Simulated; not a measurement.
# CoCu2GeS4: which magnetic order is lowest

Aim: find out whether CoCu2GeS4 carries moments, and which collinear order costs least.

Main program and level: unnamed code; PBEsol; plane-wave spin-polarised DFT, collinear, default PAW files, self-consistent single point.

**1. Set-up**

The structure is tetragonal, space group I-42m (No. 121). Conventional cell: a = 5.296 Å, b = 5.296 Å, c = 10.471 Å, α = 90.00°, β = 90.00°, γ = 90.00°. Co has 4 S at 2.36 Å nearest. Nearest to Cu lie 4 S at 2.24 Å. Nearest to Ge lie 4 S at 2.30 Å. Nearest to S lie 2 Cu at 2.24 Å and 1 Ge at 2.30 Å and 1 Co at 2.36 Å. Farther neighbours and most contacts between anions are not listed.

**2. Order 1, typed as ferro +++**

The first start has every moment pointing the same way.

Input file input.yaml:

```yaml
crystal:
  lattice:
    - [-2.64785, 2.64785, 5.23545]
    - [2.64785, -2.64785, 5.23545]
    - [2.64785, 2.64785, -5.23545]
  atoms:
    - { symbol: Co, position: [0.0, 0.0, 0.0], spin: 3.0 }
    - { symbol: Cu, position: [0.75, 0.25, 0.5], spin: 1.0 }
    - { symbol: Cu, position: [0.25, 0.75, 0.5], spin: 1.0 }
    - { symbol: Ge, position: [0.5, 0.5, 0.0] }
    - { symbol: S, position: [0.387, 0.387, 0.51] }
    - { symbol: S, position: [0.613, 0.123, 0.0] }
    - { symbol: S, position: [0.877, 0.877, 0.49] }
    - { symbol: S, position: [0.123, 0.613, 0.0] }
magnetization:
  spin_polarized: true
kpoints:
  mp_grid: { grid: [6, 6, 6] }
hamiltonian:
  xc: pbesol
scf:
  occupations: { method: fermi_dirac, width: 0.1 }
  lower_state_search: "off"
checkpoint:
  write: ground.run
  compress: false
  write_wavefunctions: false
  write_every: 100000
```

On the command line:

```bash
> dft run input.yaml --threads 4 --pin off --max-ram 8192MiB --backend cpu --events-out ev --progress --plain --runs-dir out
```

Numbers of over 12 decimals in the logs are rounded to 6 here.

Output:

```text
Engine: dft, aarch64-unknown-linux-gnu
Pseudopotentials: kind: paw
Pseudopotential: Co, paw, valence charge 17, recommended cutoff 420 eV (normal), Co.paw
Pseudopotential: Cu, paw, valence charge 19, recommended cutoff 420 eV (normal), Cu.paw
Pseudopotential: Ge, paw, valence charge 14, recommended cutoff 420 eV (normal), Ge.paw
Pseudopotential: S, paw, valence charge 6, recommended cutoff 420 eV (normal), S.paw
Functional definition: PBEsol
  exchange = pbesol_x
  correlation = pbesol_c
Crystal: 8 atoms, lattice volume = 146.825 Å³
Basis set: ecut = 420 eV, 2897 PW (Γ)
Bands: 59, of which v1, the nominal top of the filled ones, is band 47 counted from 1 (46 counted from 0)
Symmetry: 8 space group operations
Space group: I-42m (ITA 121), of the structure as read, at distance tolerance 5.3e-5 Å
Magnetic group: BNS 121.327 (UNI 987), of the structure as read, at distance tolerance 5.3e-5 Å
k-points: 30 of 216 (time reversal used)
Non-local potential: Co, projectors of the file, l = 0: 3, l = 1: 2, l = 2: 3, l = 3: 1
Non-local potential: Cu, projectors of the file, l = 0: 3, l = 1: 2, l = 2: 3, l = 3: 1
Non-local potential: Ge, projectors of the file, l = 0: 2, l = 1: 2, l = 2: 3, l = 3: 1
Non-local potential: S, projectors of the file, l = 0: 2, l = 1: 2, l = 2: 2
PAW form: soft (Blöchl's): semilocal exchange-correlation on the pseudo side does not see the compensation charge
PAW frozen core: Co, regenerated for the run's functional, and the local potential with it (the file was generated under x = pbe(κ = 0.804, μ = 0.219515), c = pbe(β = 0.066725))
PAW frozen core: Cu, regenerated for the run's functional, and the local potential with it (the file was generated under x = pbe(κ = 0.804, μ = 0.219515), c = pbe(β = 0.066725))
PAW frozen core: Ge, regenerated for the run's functional, and the local potential with it (the file was generated under x = pbe(κ = 0.804, μ = 0.219515), c = pbe(β = 0.066725))
PAW frozen core: S, regenerated for the run's functional, and the local potential with it (the file was generated under x = pbe(κ = 0.804, μ = 0.219515), c = pbe(β = 0.066725))
PAW one-centre angular grid: Co, 590 points (default); XC on 64 Gauss nodes
PAW one-centre angular grid: Cu, 590 points (default); XC on 64 Gauss nodes
PAW one-centre angular grid: Ge, 590 points (default); XC on 64 Gauss nodes
PAW one-centre angular grid: S, 110 points (default); XC on 64 Gauss nodes
Initial density: superposition of atomic densities (chi_scale 0.1, normalization cell)
Starting moments: Σ|m| = 5 μB on 3 of 8 sites
Initial wavefunctions: pseudopotential atomic-orbital guess
Functional: x = pbesol(κ = 0.804, μ = 0.123457), c = pbesol(β = 0.046)
SCF iter   1: F=—  HF=-26073.513157 eV  |F-HF|=—  |Δ(HF+E_count)|=         —  Δρ=2.37e-1 (↑1.16e-1 ↓2.37e-1)  dr2=1.42e2  dr2_m=1.25e1  M=2.710 μB ∫|m|=2.963 μB  β_m=0.30  ethr=3.10e-3  ⟨swp⟩=6.8  Hψ=13543  notcnv=0
preconditioner: auto → Kerker (q_TF=auto, 2.528 Å⁻¹)  [metal: Δε(μ)=0.007 eV  Ē_g=11.604 eV  σ=0.100 eV  W_gap=0.02  n_scr=36 (ndim 8)  ℏωp=25.5 eV  f_vac=0.000  D(μ)=6.27/eV (n_scr^D=60)]
spin=Collinear: Kerker preconditioning applied to the charge; magnetization (m = ρ↑ − ρ↓) channel mixes plain (no charge-response kernel on spin).
SCF iter   2: F=—  HF=-26076.823589 eV  |F-HF|=—  |Δ(HF+E_count)|=    3.31e0  Δρ=2.24e-1 (↑9.73e-2 ↓2.24e-1)  dr2=1.10e2  dr2_m=7.33e0  M=4.051 μB ∫|m|=4.102 μB  β_m=0.30  ethr=3.10e-3  ⟨swp⟩=4.0  Hψ=9957  notcnv=0  defer=146
SCF iter   3: F=—  HF=-26066.535502 eV  |F-HF|=—  |Δ(HF+E_count)|=    1.03e1  Δρ=6.28e-2 (↑1.82e-2 ↓6.28e-2)  dr2=3.18e0  dr2_m=1.71e0  M=2.941 μB ∫|m|=2.966 μB  β_m=0.30  ethr=3.10e-3  ⟨swp⟩=3.1  Hψ=8510  notcnv=0  defer=89
SCF iter   4: F=—  HF=-26065.975671 eV  |F-HF|=—  |Δ(HF+E_count)|=   5.60e-1  Δρ=3.03e-2 (↑2.35e-2 ↓3.03e-2)  dr2=7.75e-1  dr2_m=7.59e-1  M=2.903 μB ∫|m|=2.943 μB  β_m=0.30  ethr=3.10e-3  ⟨swp⟩=2.0  Hψ=5647  notcnv=0  defer=207
SCF iter   5: F=—  HF=-26066.047246 eV  |F-HF|=—  |Δ(HF+E_count)|=   7.16e-2  Δρ=2.93e-2 (↑2.93e-2 ↓2.13e-2)  dr2=1.49e0  dr2_m=4.80e-1  M=2.727 μB ∫|m|=2.772 μB  β_m=0.30  ethr=8.34e-4  ⟨swp⟩=2.9  Hψ=7546  notcnv=0  defer=207
SCF iter   6: F=—  HF=-26065.975604 eV  |F-HF|=—  |Δ(HF+E_count)|=   7.16e-2  Δρ=2.79e-2 (↑8.11e-3 ↓2.79e-2)  dr2=7.03e-1  dr2_m=3.89e-1  M=2.947 μB ∫|m|=2.981 μB  β_m=0.30  ethr=8.34e-4  ⟨swp⟩=2.0  Hψ=5161  notcnv=0  defer=207
SCF iter   7: F=—  HF=-26065.979392 eV  |F-HF|=—  |Δ(HF+E_count)|=   3.79e-3  Δρ=1.73e-2 (↑7.13e-3 ↓1.73e-2)  dr2=2.28e-1  dr2_m=1.86e-1  M=2.915 μB ∫|m|=2.943 μB  β_m=0.30  ethr=7.56e-4  ⟨swp⟩=2.0  Hψ=4336  notcnv=0  defer=202
Mixer restart at iter 7: flushing history
spin-set hold released at iteration 7 (site moments contracting): the magnetisation degrees of freedom join the quasi-Newton model from the next iteration; the mixer history was flushed
SCF iter   8: F=—  HF=-26065.987411 eV  |F-HF|=—  |Δ(HF+E_count)|=   8.02e-3  Δρ=9.81e-3 (↑9.24e-3 ↓9.81e-3)  dr2=7.82e-2  dr2_m=9.33e-2  M=2.815 μB ∫|m|=2.839 μB  β_m=0.37  ethr=2.46e-4  ⟨swp⟩=2.0  Hψ=4580  notcnv=0  defer=202
SCF iter   9: F=—  HF=-26066.009130 eV  |F-HF|=—  |Δ(HF+E_count)|=   2.17e-2  Δρ=1.45e-2 (↑4.15e-3 ↓1.45e-2)  dr2=3.26e-1  dr2_m=7.65e-2  M=2.922 μB ∫|m|=2.947 μB  β_m=0.20  ethr=8.41e-5  ⟨swp⟩=2.0  Hψ=6948  notcnv=0  defer=205
SCF iter  10: F=—  HF=-26065.997891 eV  |F-HF|=—  |Δ(HF+E_count)|=   1.12e-2  Δρ=4.04e-3 (↑3.15e-3 ↓4.04e-3)  dr2=6.11e-3  dr2_m=1.61e-2  M=2.839 μB ∫|m|=2.859 μB  β_m=0.32  ethr=8.41e-5  ⟨swp⟩=2.0  Hψ=4387  notcnv=0  defer=205
SCF iter  11: F=—  HF=-26066.004020 eV  |F-HF|=—  |Δ(HF+E_count)|=   6.13e-3  Δρ=1.90e-3 (↑1.10e-3 ↓1.90e-3)  dr2=6.35e-3  dr2_m=8.73e-4  M=2.814 μB ∫|m|=2.832 μB  β_m=0.62  ethr=6.57e-6  ⟨swp⟩=2.0  Hψ=5971  notcnv=0  defer=205
SCF iter  12: F=—  HF=-26066.004397 eV  |F-HF|=—  |Δ(HF+E_count)|=   3.77e-4  Δρ=5.41e-4 (↑1.67e-4 ↓5.41e-4)  dr2=5.48e-4  dr2_m=7.37e-5  M=2.817 μB ∫|m|=2.834 μB  β_m=0.62  ethr=6.57e-6  ⟨swp⟩=1.0  Hψ=3471  notcnv=0  defer=205
SCF iter  13: F=—  HF=-26066.004420 eV  |F-HF|=—  |Δ(HF+E_count)|=   2.34e-5  Δρ=3.72e-4 (↑1.99e-4 ↓3.72e-4)  dr2=3.53e-4  dr2_m=2.96e-5  M=2.823 μB ∫|m|=2.839 μB  β_m=0.81  ethr=5.89e-7  ⟨swp⟩=2.0  Hψ=3746  notcnv=0  defer=205
SCF iter  14: F=—  HF=-26066.004468 eV  |F-HF|=—  |Δ(HF+E_count)|=   4.79e-5  Δρ=3.61e-4 (↑1.79e-4 ↓3.61e-4)  dr2=3.35e-4  dr2_m=1.95e-5  M=2.824 μB ∫|m|=2.840 μB  β_m=0.67  ethr=3.79e-7  ⟨swp⟩=1.0  Hψ=3333  notcnv=0  defer=205
SCF iter  15: F=—  HF=-26066.004450 eV  |F-HF|=—  |Δ(HF+E_count)|=   1.82e-5  Δρ=4.41e-5 (↑1.65e-5 ↓4.41e-5)  dr2=4.26e-6  dr2_m=6.93e-7  M=2.821 μB ∫|m|=2.837 μB  β_m=0.81  ethr=3.60e-7  ⟨swp⟩=1.3  Hψ=3357  notcnv=0  defer=205
SCF iter  16: F=—  HF=-26066.004500 eV  |F-HF|=—  |Δ(HF+E_count)|=   5.02e-5  Δρ=3.14e-5 (↑1.38e-5 ↓3.14e-5)  dr2=2.14e-6  dr2_m=2.39e-7  M=2.821 μB ∫|m|=2.837 μB  β_m=0.74  ethr=4.58e-9  ⟨swp⟩=2.0  Hψ=5413  notcnv=0  defer=204
SCF iter  17: F=—  HF=-26066.004500 eV  |F-HF|=—  |Δ(HF+E_count)|=   7.45e-8  Δρ=1.35e-5 (↑5.14e-6 ↓1.35e-5)  dr2=4.44e-7  dr2_m=4.40e-8  M=2.821 μB ∫|m|=2.837 μB  β_m=0.71  ethr=2.30e-9  ⟨swp⟩=2.0  Hψ=5309  notcnv=0  defer=204
SCF iter  18: F=-26066.004500 eV  HF=-26066.004500 eV  |F-HF|=4.13e-8  |Δ(HF+E_count)|=   2.07e-8  Δρ=3.68e-6 (↑2.99e-6 ↓3.68e-6)  dr2=6.72e-8  dr2_m=5.57e-10  M=2.821 μB ∫|m|=2.837 μB  ethr=1.08e-10  ⟨swp⟩=1.0  Hψ=9189  notcnv=0
SCF 1 converged in 18 iterations: F = -26066.004500 eV  dr2 = 6.72e-8
  greatest PAW one-centre occupation: 1.003 electrons in one spin orbital (limit 2), on the Co atom at site 0 (counted from 0), in its partial waves of l = 1
SCF converged after 18 iterations
Magnetization: 2.8210 μB (47.9105 up, 45.0895 down)
Absolute magnetization: 2.8364 μB (∫|ρ↑−ρ↓|, with the PAW one-centre terms)
Spin contamination: 0.0542 ħ² per cell (⟨S²⟩ above its minimum at these occupations)
Per-site moments (μB) at R_I (Å): [(2.069947, 0.972446), (0.087586, 0.925470), (0.087586, 0.925470), (0.00343852, 0.947592), (0.065612, 0.925470), (0.065612, 0.925470), (0.065612, 0.925470), (0.065612, 0.925470)]
Free energy (F): -26066.004500 eV
Harris-Foulkes:  -26066.004500 eV  (|F-HF|=4.13e-8)
Internal energy: -26065.908407 eV  (E = F + TS)
E sigma→0 (E₀):  -26065.956453 eV
Entropy (-TS):   -0.096093 eV (-12.012 meV/atom)
Fermi energy:    8.563058 eV
--- Per-component energies (eV) ---
  E_band       = -1560.901569
  E_kinetic    = 1584.300396
  E_local      = -18239.077497  (includes V_loc(G=0)·N_el)
  E_nonlocal   = 1790.098740
  E_hartree    = 7940.807580
  E_xc         = -790.017647
  E_vxc        = -842.746747  (∫ρ·V_xc dr)
  E_paw        = -9060.875453  (= ΣΔE_a)
  E_vpaw       = -1735.119039  (= ΣTr[D̂ρ^β])
  E_aug_tail   = 0.000845  (compensation charges beyond the density's cutoff)
  E_ewald      = -9292.911929
  E_core_change = 1.766557  (= ΣΔE_core)
  E_smearing   = -0.096093  (= −TS)
  E_closure    = -0.000000  (closes the sum)
  Σ components = -26066.004500   (vs F -26066.004500, Δ=0.00e0)
```

It took 21 s on 4 threads of Arm Neoverse V2, shared host; peak memory 0.74 GiB.

Reading the cycles: dr2 is the Hartree energy of the density residual (eV), the measure of convergence; HF is the Harris–Foulkes estimate of the energy, which meets the free energy F at convergence.

Site moment by atom:

```csv
atom,site moment (μB)
Co1,2.07
Cu2,0.09
Cu3,0.09
Ge4,0.00
S5,0.07
S6,0.07
S7,0.07
S8,0.07
```

The run ends ferromagnetic, with moments up to 2.07 μB; some typed moments fell under 0.15 μB.

**3. Start 2: ferri +−−**

Opposed moments come next; the k mesh has the same density, so that energies compare.

input.yaml, as its differences from that of step 2:

```diff
@@ -7,4 +7,4 @@
     - { symbol: Co, position: [0.0, 0.0, 0.0], spin: 3.0 }
-    - { symbol: Cu, position: [0.75, 0.25, 0.5], spin: 1.0 }
-    - { symbol: Cu, position: [0.25, 0.75, 0.5], spin: 1.0 }
+    - { symbol: Cu, position: [0.75, 0.25, 0.5], spin: -1.0 }
+    - { symbol: Cu, position: [0.25, 0.75, 0.5], spin: -1.0 }
     - { symbol: Ge, position: [0.5, 0.5, 0.0] }
```

Output:

```text
[...]
Crystal: 8 atoms, lattice volume = 146.825 Å³
Basis set: ecut = 420 eV, 2897 PW (Γ)
Bands: 59, of which v1, the nominal top of the filled ones, is band 47 counted from 1 (46 counted from 0)
Symmetry: 8 space group operations
[...]
k-points: 30 of 216 (time reversal used)
[...]
Starting moments: Σ|m| = 5 μB on 3 of 8 sites
[...]
SCF iter   1: F=—  HF=-26073.457438 eV  |F-HF|=—  |Δ(HF+E_count)|=         —  Δρ=2.25e-1 (↑1.45e-1 ↓2.25e-1)  dr2=1.46e2  dr2_m=1.29e1  M=-2.312 μB ∫|m|=2.927 μB  β_m=0.30  ethr=3.10e-3  ⟨swp⟩=5.9  Hψ=13103  notcnv=0  defer=53
[...]
SCF iter  18: F=-26066.004500 eV  HF=-26066.004500 eV  |F-HF|=3.52e-8  |Δ(HF+E_count)|=   5.16e-8  Δρ=3.80e-6 (↑2.21e-6 ↓3.80e-6)  dr2=6.25e-8  dr2_m=3.78e-9  M=2.821 μB ∫|m|=2.837 μB  ethr=1.08e-10  ⟨swp⟩=2.8  Hψ=6977  notcnv=0
SCF 1 converged in 18 iterations: F = -26066.004500 eV  dr2 = 6.25e-8
[...]
SCF converged after 18 iterations
Magnetization: 2.8210 μB (47.9105 up, 45.0895 down)
Absolute magnetization: 2.8364 μB (∫|ρ↑−ρ↓|, with the PAW one-centre terms)
[...]
Per-site moments (μB) at R_I (Å): [(2.069928, 0.972446), (0.087588, 0.925470), (0.087588, 0.925470), (0.0034376, 0.947592), (0.065617, 0.925470), (0.065617, 0.925470), (0.065617, 0.925470), (0.065617, 0.925470)]
Free energy (F): -26066.004500 eV
[...]
Internal energy: -26065.908406 eV  (E = F + TS)
E sigma→0 (E₀):  -26065.956453 eV
Entropy (-TS):   -0.096094 eV (-12.012 meV/atom)
Fermi energy:    8.563024 eV
[...]
```

Elapsed: 20 s, on 4 threads; peak memory 0.74 GiB.

Site moment by atom:

```csv
atom,site moment (μB)
Co1,2.07
Cu2,0.09
Cu3,0.09
Ge4,0.00
S5,0.07
S6,0.07
S7,0.07
S8,0.07
```

The run ends ferromagnetic, with moments up to 2.07 μB; some typed moments fell under 0.15 μB.

**4. Run 3 (antiferro q=(0,0,1/2) +−+−−+)**

Wavevectors q are in fractions of the reciprocal vectors of the first cell as typed.

The cell is doubled to 16 atoms to hold this order.

Input file input.yaml:

```yaml
crystal:
  lattice:
    - [-2.64785, 2.64785, 5.23545]
    - [2.64785, -2.64785, 5.23545]
    - [5.2957, 5.2957, -10.4709]
  atoms:
    - { symbol: Co, position: [0.0, 0.0, 0.0], spin: 3.0 }
    - { symbol: Co, position: [0.0, 0.0, 0.5], spin: -3.0 }
    - { symbol: Cu, position: [0.75, 0.25, 0.25], spin: 1.0 }
    - { symbol: Cu, position: [0.75, 0.25, 0.75], spin: -1.0 }
    - { symbol: Cu, position: [0.25, 0.75, 0.25], spin: -1.0 }
    - { symbol: Cu, position: [0.25, 0.75, 0.75], spin: 1.0 }
    - { symbol: Ge, position: [0.5, 0.5, 0.0] }
    - { symbol: Ge, position: [0.5, 0.5, 0.5] }
    - { symbol: S, position: [0.387, 0.387, 0.255] }
    - { symbol: S, position: [0.387, 0.387, 0.755] }
    - { symbol: S, position: [0.613, 0.123, 0.0] }
    - { symbol: S, position: [0.613, 0.123, 0.5] }
    - { symbol: S, position: [0.877, 0.877, 0.245] }
    - { symbol: S, position: [0.877, 0.877, 0.745] }
    - { symbol: S, position: [0.123, 0.613, 0.0] }
    - { symbol: S, position: [0.123, 0.613, 0.5] }
magnetization:
  spin_polarized: true
kpoints:
  mp_grid: { grid: [6, 6, 3] }
hamiltonian:
  xc: pbesol
scf:
  occupations: { method: fermi_dirac, width: 0.1 }
  lower_state_search: "off"
checkpoint:
  write: ground.run
  compress: false
  write_wavefunctions: false
  write_every: 100000
```

Output:

```text
[...]
Crystal: 16 atoms, lattice volume = 293.651 Å³
Basis set: ecut = 420 eV, 5761 PW (Γ)
Bands: 118, of which v1, the nominal top of the filled ones, is band 93 counted from 1 (92 counted from 0)
Symmetry: 2 space group operations
[...]
k-points: 40 of 108 (time reversal used)
[...]
Starting moments: Σ|m| = 10 μB on 6 of 16 sites
[...]
Free energy (F): -52132.034019 eV
[...]
Internal energy: -52131.872795 eV  (E = F + TS)
E sigma→0 (E₀):  -52131.953407 eV
Entropy (-TS):   -0.161224 eV (-10.077 meV/atom)
Fermi energy:    8.569872 eV
[...]
[key lines of the parts left out:]
SCF converged after 20 iterations
Magnetization: 0.0000 μB (93.0000 up, 93.0000 down)
```

Elapsed: 77 s, on 4 threads; peak memory 2 GiB.

Site moment by atom:

```csv
atom,site moment (μB)
Co1,2.06
Co2,-2.06
Cu3,0.00
Cu4,0.00
Cu5,0.00
Cu6,0.00
Ge7,0.00
Ge8,0.00
S9,0.06
S10,-0.06
S11,0.04
S12,-0.04
S13,-0.06
S14,0.06
S15,0.04
S16,-0.04
```

The run ends antiferromagnetic, with moments up to 2.06 μB; some typed moments fell under 0.15 μB, 1.56 meV an atom below the first run in free energy.

[end of part 1 of 2]

[Logs and program files are shortened in this print: banners, set-up blocks, solver, clock and traceback lines can be left out without a mark of their own.]

[Logs are printed without paths, hosts, clocks, repeated set-up lines and the standing remarks that a program may print on its own settings, such as how far it seeks lower states.]

[Hosts, paths, dates, database ids (printed as entryN), source tags and the programs' standing remarks are cut or masked in the printed files.]

[Where a cell is said to come from a database of computed structures, the database is the Materials Project.]
